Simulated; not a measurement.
# CaHBr (layers cut from the bulk crystal): band gap by G0W0 on PBEsol, part 2 of 3

How far does one-shot GW move the PBEsol gap of CaHBr (layers cut from the bulk crystal)?

PBEsol, then G0W0 on it, plane waves, PAW. Known limits of the many-body steps: finite bands, screening cutoff and k mesh; no spin-orbit coupling in G0W0; screening cutoff under 40 eV in some runs.

So far. Step 2 (Relaxation): The program's warnings for this run: band table not solved further. Step 3 (Bands along the symmetry lines): Over mesh and path the gap is 3.914 eV, from k = (0.000, 0.167, 0.000) to k = Γ. The least direct gap found is 3.992 eV, at k = Γ.

## 4. The quasiparticle correction

G0W0 replaces the xc potential by a self-energy built once from the orbitals of the start. Levels are corrected in the window of bands that the input names, at points of the mesh.

This step: G0W0 on PBEsol, plane waves, PAW; PAW set soft_1.

Input file input.yaml:

```yaml
crystal:
  lattice:
    - [3.7578415835, 0.0, 0.0]
    - [0.0, 3.7578415835, 0.0]
    - [0.0, 0.0, 48.5]
  atoms:
    - { symbol: Br, position: [0.0, 0.5, 0.3695835134] }
    - { symbol: Ca, position: [0.5, 0.0, 0.3970131459] }
    - { symbol: H, position: [0.5, 0.5, 0.4230615292] }
    - { symbol: H, position: [0.0, 0.0, 0.4230615292] }
    - { symbol: Ca, position: [0.0, 0.5, 0.4491791566] }
    - { symbol: Br, position: [0.5, 0.0, 0.4750535833] }
    - { symbol: Br, position: [0.0, 0.5, 0.5249464167] }
    - { symbol: Ca, position: [0.5, 0.0, 0.5508208434] }
    - { symbol: H, position: [0.5, 0.5, 0.5769384708] }
    - { symbol: H, position: [0.0, 0.0, 0.5769384708] }
    - { symbol: Ca, position: [0.0, 0.5, 0.6029868541] }
    - { symbol: Br, position: [0.5, 0.0, 0.6304164866] }
  periodic: [true, true, false]
kpoints:
  mp_grid: { grid: [6, 6, 1] }
hamiltonian:
  xc: pbesol
  pseudopotentials: { kind: paw, paw: { folder: soft_1 }, xc_functional: pbe }
scf:
  occupations: { method: fixed }
  convergence: { dr2_threshold: 1.0e-10 }
gw:
  n_empty_bands: 814
  ecut_chi: 65.0
  qp_bands: [v4, c4]
  qp_kpoints: band_edges
  screening: { model: contour_deformation }
```

Started as:

```bash
$ dft run input.yaml --threads 2 --pin off --max-ram 92160MiB --backend cuda --events-out ev --progress --plain --runs-dir out --devices 1 --max-vram 13GiB
```

Numbers of over 12 decimals in the logs are rounded to 6 here.

The log of the run:

```text
GPUs: using 1 of 1 available (devices: 1).
[...]
GPU FFT provider: cuFFT
GPU libraries: cuBLAS 13.8.2, cuFFT 12.4.0, cuSOLVER 12.3.4
Crystal: 12 atoms, lattice volume = 684.887 Å³
Basis set: ecut = 420 eV, 13363 PW (Γ)
Bands: 48, of which v1, the nominal top of the filled ones, is band 36 counted from 1 (35 counted from 0)
Symmetry: 16 space group operations
[...]
k-points: 10 of 36
[...]
GPU buffer pool allocated for 262440 grid points (all kernels)
[...]
SCF iter   1: F=—  HF=-18202.326928 eV  |F-HF|=—  |Δ(HF+E_count)|=         —  Δρ=2.51e-2  dr2=8.42e0  ethr=3.10e-3  ⟨swp⟩=9.9  Hψ=2806  notcnv=0  defer=101
[...]
SCF iter  12: F=-18199.823592 eV  HF=-18199.823592 eV  |F-HF|=5.82e-11  |Δ(HF+E_count)|=  7.28e-12  Δρ=3.16e-8  dr2=5.99e-12  ethr=1.00e-12  ⟨swp⟩=1.8  Hψ=1385  notcnv=0
SCF 1 converged in 12 iterations: F = -18199.823592 eV  dr2 = 5.99e-12
[...]
the band table was solved once the SCF had ended and its energy, with any forces and stress, was formed, with the checks that follow a solve (2695 applications of the Hamiltonian). They found nothing against the state; the energy, forces and stress were not computed again (output.eigenvalues in the input reference)
[...]
WARN: eigensolver did not converge (k=0): 2 band(s) unlocked after 6 eigensolves, warm-restarted (20 sweeps on the last) at ethr=1.24e-11 eV (storage-precision floor; scheduled 1.00e-12 eV) (lowest unlocked band 853, counted from 0; max residual 7.19e-4 eV among the unlocked bands, 7.19e-4 eV over every band; other slots of this pass that fall short are told together in one closing line; warning suppressed until the next SCF loop or pass starts)
G₀W₀ screening: q 1/10
[... further progress lines ...]
SCF converged after 12 iterations
Free energy (F): -18199.823592 eV
[...]
Internal energy: -18199.823592 eV  (E = F + TS)
E sigma→0 (E₀):  -18199.823592 eV
Fermi energy:    -6.736880 eV
[...]
--- Band table (eV; the first three rows and the last of 10) ---
  k-point 0: bands = [... 32 lower, -7.4510, -6.8613, -6.8548, -6.8150, -2.8227, -2.7083, -2.0524, -1.9695 (-1.9695°), ... 8 higher]
  k-point 1: bands = [... 32 lower, -7.1494, -6.9535, -6.8247, -6.7369, -2.3998, -2.3028, -2.1447, -1.8062, ... 8 higher]
  k-point 2: bands = [... 32 lower, -7.2427, -7.2325, -6.9473, -6.8766, -2.3023, -2.0286, -1.8746, -1.8234, ... 8 higher]
  k-point 9: bands = [... 32 lower, -7.7230, -7.7230, -7.6829, -7.6829, -2.4695, -2.4695, -1.8767, -1.8767, ... 8 higher]
  ° read free of the cell's end (the report's vacuum.weakly_bound_levels)
--- G₀W₀: contour deformation, 6 samples at zero and on the imaginary axis and 1 off it, 36 q-points, 814 empty bands' worth ---
  eigenvalues of the whole cell's RPA ε∞ on this k-mesh (on a slab, of 1 + 4πα/V) = 1.2376, 1.9417, 1.9417; static W/v taken at q = 0 is 0.625428
  band pass: the eigensolver left bands unlocked in 1 slot; of largest residual, k=0: 1 band unlocked, the lowest band 854 (counted from 1), max residual 7.19e-4 eV over all its bands; `*` marks the rows of those k-points, and any row can be off: every row's sums read bands of every k-point
  gw.qp_kpoints: band_edges: 10 of 10 stored k-points solved, in 2 passes; an edge of the gap read off the rows below is read off those points alone
    ik  band        ε_KS         Σx   Σc(E_QP)       V_xc       Z   E_QP_lin       E_QP  E_QP is
     0    33     -7.4510   -19.9249     2.3602   -16.4861  0.7963    -8.5442    -8.5294  root *
     0    34     -6.8613   -14.4556     1.7361   -11.6703  0.7880    -7.9239    -7.9105  root *
     0    35     -6.8548   -14.4716     1.7420   -11.6787  0.7880    -7.9192    -7.9057  root *
     0    36     -6.8150   -18.4181     2.2155   -15.0609  0.7940    -7.9739    -7.9568  root *
     0    37     -2.8227    -6.6312    -4.0378   -12.2375  0.8146    -1.2237    -1.2543  root *
     0    38     -2.7083    -6.7245    -4.1340   -12.4923  0.8121    -1.0398    -1.0745  root *
     0    39     -2.0524    -6.3909    -4.0994   -11.9431  0.8122    -0.5702    -0.5997  root *
     0    40     -1.9695    -6.5136    -3.6401   -11.3310  0.8275    -0.7761    -0.7922  root *
     1    33     -7.1494   -18.0029     2.2676   -14.5169  0.7902    -8.3888    -8.3677  root
     1    34     -6.9535   -16.2336     2.0530   -13.0394  0.7886    -8.1117    -8.0946  root
     1    35     -6.8247   -15.4408     1.9055   -12.4382  0.7890    -7.9367    -7.9218  root
     1    36     -6.7369   -17.4072     2.0789   -14.2231  0.7922    -7.8574    -7.8421  root
     1    37     -2.3998    -6.7499    -4.1457   -12.4842  0.8117    -0.7778    -0.8112  root
     1    38     -2.3028    -7.0053    -4.2034   -12.8753  0.8091    -0.5978    -0.6362  root
     1    39     -2.1447    -6.8097    -4.2089   -12.6505  0.8081    -0.4744    -0.5127  root
     1    40     -1.8062    -7.0211    -4.2866   -13.0158  0.8068    -0.0551    -0.0981  root
     2    33     -7.2427   -15.9028     2.1894   -12.5017  0.7846    -8.4751    -8.4543  root
     2    34     -7.2325   -16.9615     2.2473   -13.4784  0.7857    -8.4909    -8.4682  root
     2    35     -6.9473   -17.6842     2.2175   -14.2820  0.7905    -8.1510    -8.1320  root
     2    36     -6.8766   -17.3427     2.1337   -14.0979  0.7909    -8.0034    -7.9877  root
     2    37     -2.3023    -6.6946    -4.2413   -12.5733  0.8087    -0.6271    -0.6649  root
     2    38     -2.0286    -6.6390    -4.2351   -12.5631  0.8072    -0.2964    -0.3395  root
     2    39     -1.8746    -7.2805    -4.3316   -13.2938  0.8064    -0.1523    -0.1929  root
     2    40     -1.8234    -6.6851    -4.3234   -12.7065  0.8060    -0.0809    -0.1254  root
     3    33     -7.3881   -16.8754     2.2906   -13.3448  0.7842    -8.6513    -8.6280  root
     3    34     -7.3881   -16.8754     2.2906   -13.3448  0.7842    -8.6513    -8.6280  root
     3    35     -7.0028   -17.5709     2.2072   -14.2048  0.7899    -8.1797    -8.1617  root
     3    36     -7.0028   -17.5709     2.2072   -14.2048  0.7899    -8.1797    -8.1617  root
     3    37     -2.1410    -6.3946    -4.2969   -12.3523  0.8080    -0.4391    -0.4802  root
     3    38     -2.1410    -6.3946    -4.2969   -12.3523  0.8080    -0.4391    -0.4802  root
     3    39     -1.8595    -7.0487    -4.4030   -13.1932  0.8038    -0.0715    -0.1181  root
     3    40     -1.8595    -7.0487    -4.4030   -13.1932  0.8038    -0.0715    -0.1181  root
     4    33     -7.0310   -18.3560     2.2700   -14.8910  0.7915    -8.2458    -8.2261  root
     4    34     -6.9507   -15.2386     1.9774   -12.1280  0.7864    -8.1005    -8.0838  root
     4    35     -6.8846   -15.5569     1.9696   -12.4722  0.7878    -8.0155    -7.9998  root
     4    36     -6.8842   -18.5578     2.2561   -15.1534  0.7922    -8.0500    -8.0324  root
     4    37     -2.1288    -6.8816    -4.2216   -12.7342  0.8079    -0.4598    -0.4978  root
     4    38     -1.8955    -7.1604    -4.3112   -13.2227  0.8050    -0.0989    -0.1443  root
     4    39     -1.8639    -7.3510    -4.3687   -13.4770  0.8037    -0.0605    -0.1066  root
     4    40     -1.7907    -7.4732    -4.4076   -13.6706  0.8021     0.0482    -0.0009  root
     5    33     -7.2492   -16.7707     2.2389   -13.3082  0.7847    -8.4949    -8.4728  root
     5    34     -7.2475   -15.9647     2.1911   -12.5855  0.7843    -8.4553    -8.4355  root
     5    35     -7.0726   -17.2208     2.2029   -13.8741  0.7884    -8.2339    -8.2163  root
     5    36     -7.0568   -17.6820     2.2286   -14.2716  0.7890    -8.2579    -8.2385  root
     5    37     -2.0919    -6.8610    -4.2754   -12.7732  0.8067    -0.4162    -0.4551  root
     5    38     -1.8908    -6.8208    -4.3297   -12.8337  0.8057    -0.1651    -0.2075  root
     5    39     -1.7132    -6.9770    -4.3164   -13.0091  0.8053     0.0475     0.0026  root
     5    40     -1.6275    -6.4531    -4.3112   -12.4868  0.8056     0.1430     0.0949  root
[...]
8    37     -2.1617    -6.4810    -4.0996   -11.9841  0.8123    -0.7318    -0.7581  root
     8    38     -2.1617    -6.4810    -4.0996   -11.9841  0.8123    -0.7318    -0.7581  root
     8    39     -1.7080    -6.9910    -4.1516   -12.6568  0.8061    -0.1596    -0.1937  root
     8    40     -1.7080    -6.9910    -4.1516   -12.6568  0.8061    -0.1596    -0.1937  root
     9    33     -7.7230   -15.6712     2.4940   -11.8959  0.7754    -9.0302    -9.0043  root
     9    34     -7.7230   -15.6712     2.4940   -11.8959  0.7754    -9.0302    -9.0043  root
     9    35     -7.6829   -15.7082     2.4537   -11.9940  0.7763    -8.9680    -8.9433  root
     9    36     -7.6829   -15.7082     2.4537   -11.9940  0.7763    -8.9680    -8.9433  root
     9    37     -2.4695    -6.2407    -3.9170   -11.4080  0.8180    -1.2003    -1.2192  root
     9    38     -2.4695    -6.2407    -3.9170   -11.4080  0.8180    -1.2003    -1.2192  root
     9    39     -1.8767    -6.9287    -3.9755   -12.2791  0.8103    -0.4757    -0.5019  root
     9    40     -1.8767    -6.9287    -3.9755   -12.2791  0.8103    -0.4757    -0.5019  root
```

Run time: 75 s. Hardware: 1 × NVIDIA H100 80GB HBM3 (shared by 6 runs) with 2 threads of AMD EPYC 7R13 (Zen 3), shared host; peak memory 4.2 GiB; 2.1 min of CPU time.

This step gave:

| Item | Value |
| --- | --- |
| bands summed | 850 |
| plane waves in the screening matrix | 875 |
| q-points in the mesh | 36 |
| G0W0 gap over the corrected points | 6.588 eV |
| k of the valence top | 0, 0.1667, 0 |
| k of the conduction bottom | 0, 0, 0 |
| starting gap on the mesh | 3.914 eV |
| Z at the valence top | 0.7922 |
| Z at the conduction bottom | 0.8146 |
| least direct G0W0 gap over the corrected points | 6.651 eV |

Over all 10 irreducible mesh points the G0W0 gap is 6.588 eV, from k = (0.000, 0.167, 0.000) to k = Γ. The PBEsol gap of this run on the mesh is 3.914 eV. The two states that bound the G0W0 gap lie that far apart at the start, so the correction of the gap is 6.588 − 3.914 = +2.674 eV. The program's warnings for this run: eigensolver not converged.

Labels follow the order of the start: v1 is the top filled band, c1 the lowest empty one; levels that stay degenerate share a row, the window can cut a multiplet, doubted levels are not marked in this list, bands outside the window were not corrected, and the list may be a part of the corrected levels. The levels before and after the correction (eV, zero at the valence-band top of each column):

|  | conduction bottom | valence top |
| --- | --- | --- |
| Kohn-Sham | 3.91 | 0.00 |
| G0W0 | 6.59 | 0.00 |

|  | level | occupation | energy (eV) |
| --- | --- | --- | --- |
| Kohn-Sham | Γ v3 | 2 | -0.124 |
| Kohn-Sham | Γ v2 | 2 | -0.118 |
| Kohn-Sham | Γ v1 | 2 | -0.078 |
| Kohn-Sham | Γ c1 | 0 | 3.914 |
| Kohn-Sham | Γ c2 | 0 | 4.029 |
| Kohn-Sham | Γ c3 | 0 | 4.684 |
| Kohn-Sham | (0 0.167 0) v3 | 2 | -0.217 |
| Kohn-Sham | (0 0.167 0) v2 | 2 | -0.088 |
| Kohn-Sham | (0 0.167 0) v1 | 2 | 0.000 |
| Kohn-Sham | (0 0.167 0) c1 | 0 | 4.337 |
| Kohn-Sham | (0 0.167 0) c2 | 0 | 4.434 |
| Kohn-Sham | (0 0.167 0) c3 | 0 | 4.592 |
| G0W0 | Γ v3 | 2 | -0.068 |
| G0W0 | Γ v2 | 2 | -0.064 |
| G0W0 | Γ v1 | 2 | -0.115 |
| G0W0 | Γ c1 | 0 | 6.588 |
| G0W0 | Γ c2 | 0 | 6.768 |
| G0W0 | Γ c3 | 0 | 7.242 |
| G0W0 | (0 0.167 0) v3 | 2 | -0.253 |
| G0W0 | (0 0.167 0) v2 | 2 | -0.080 |
| G0W0 | (0 0.167 0) v1 | 2 | 0.000 |
| G0W0 | (0 0.167 0) c1 | 0 | 7.031 |
| G0W0 | (0 0.167 0) c2 | 0 | 7.206 |
| G0W0 | (0 0.167 0) c3 | 0 | 7.329 |

The parts of the quasiparticle energy for the two states that bound the G0W0 gap, in eV on the run's own scale (QP = start + Σx + Σc − Vxc, with Σc at the quasiparticle energy):

| edge | k | band | start | Σx | Σc | Vxc | Z | QP |
| --- | --- | --- | --- | --- | --- | --- | --- | --- |
| valence top | (0.000, 0.167, 0.000) | 36 | −6.737 | −17.407 | 2.079 | −14.223 | 0.792 | −7.842 |
| conduction bottom | Γ | 37 | −2.823 | −6.631 | −4.038 | −12.238 | 0.815 | −1.254 |

[end of part 2 of 3]

[Paths, hosts, dates, memory and timing lines, banners, echoed tables and standing remarks are left out of the program output.]

[Logs are printed without paths, hosts, clocks, repeated set-up lines and the standing remarks that a program may print on its own settings, such as how far it seeks lower states.]

[Runs of the session that timed out or met a known fault of the program may be left out.]

[Cells called generated may have been cut or substituted from an entry of the Crystallography Open Database or the Materials Project.]

[Hosts, paths, dates, database ids (printed as entryN), source tags and the programs' standing remarks are cut or masked in the printed files.]
